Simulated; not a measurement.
## Finding the fault: fluorite-type NbH2, an end member of the NbH2–ScH2 series (96 atoms)

Program: an electronic-structure code. The cell: 32 Nb and 64 H.

input.yaml reads:

```yaml
crystal:
  lattice:
    - [9.126, 0.0, 0.0]
    - [0.0, 9.126, 0.0]
    - [0.0, 0.0, 9.126]
  atoms:
    - { symbol: Nb, position: [0.00218, 0.00162, 0.99875] }
    - { symbol: H, position: [0.12103, 0.10531, 0.13063] }
    - { symbol: H, position: [0.36712, 0.3797, 0.38317] }
    - { symbol: Nb, position: [0.00734, 0.25185, 0.23167] }
    - { symbol: H, position: [0.11768, 0.37522, 0.37516] }
    - { symbol: H, position: [0.3811, 0.12619, 0.12862] }
    - { symbol: Nb, position: [0.25678, 0.99543, 0.24503] }
    - { symbol: H, position: [0.37679, 0.12637, 0.38754] }
    - { symbol: H, position: [0.13503, 0.37972, 0.12116] }
    - { symbol: Nb, position: [0.2508, 0.24203, 0.00666] }
    - { symbol: H, position: [0.37385, 0.36825, 0.13262] }
    - { symbol: H, position: [0.12732, 0.13068, 0.38457] }
    - { symbol: Nb, position: [0.00264, 0.99845, 0.5015] }
    - { symbol: H, position: [0.13026, 0.12746, 0.62641] }
    - { symbol: H, position: [0.36598, 0.37575, 0.87841] }
    - { symbol: Nb, position: [0.00345, 0.2538, 0.73011] }
    - { symbol: H, position: [0.13112, 0.36921, 0.88257] }
    - { symbol: H, position: [0.37155, 0.12384, 0.62401] }
    [... 72 atom lines left out ...]
    - { symbol: Nb, position: [0.74759, 0.49853, 0.74808] }
    - { symbol: H, position: [0.87781, 0.62686, 0.87338] }
    - { symbol: H, position: [0.6225, 0.87822, 0.62395] }
    - { symbol: Nb, position: [0.76028, 0.74816, 0.50676] }
    - { symbol: H, position: [0.88013, 0.88578, 0.61999] }
    - { symbol: H, position: [0.61494, 0.6187, 0.85701] }
kpoints:
  mp_grid: { grid: [2, 2, 2] }
hamiltonian:
  xc: pbe
scf:
  occupations: { method: gaussian, width: 0.025 }
  max_iter: 60
output:
  forces: true
basis:
  ecutwfc: "20 eV"
```

Started as:

```bash
> dft run input.yaml --threads 8 --pin off --max-ram 15872MiB --backend cpu --events-out ev --progress --plain --runs-dir out
```

Log:

```text
Error: inconsistent input (basis.ecutwfc, kpoints): the smallest per-k basis holds n_pw = 150 plane waves (k-point 1, counted from 0 among those solved) but the deck needs at least 241 band(s) per channel, and no run solves more bands than the smallest per-k basis has plane waves; [...]
```

The job ended after 0.05 s (8 threads of Arm Neoverse V1, shared host; peak memory 0.07 GiB).

**Question.** What is wrong with this input, and how is it mended?

A cutoff far too low: basis.ecutwfc = "20 eV".

The fix is to take out basis.ecutwfc.

The program refused it before any cycle.

[Logs are printed without paths, hosts, clocks, repeated set-up lines and the standing remarks that a program may print on its own settings, such as how far it seeks lower states.]

[Hosts, paths, dates, database ids (printed as entryN), source tags and the programs' standing remarks are cut or masked in the printed files.]
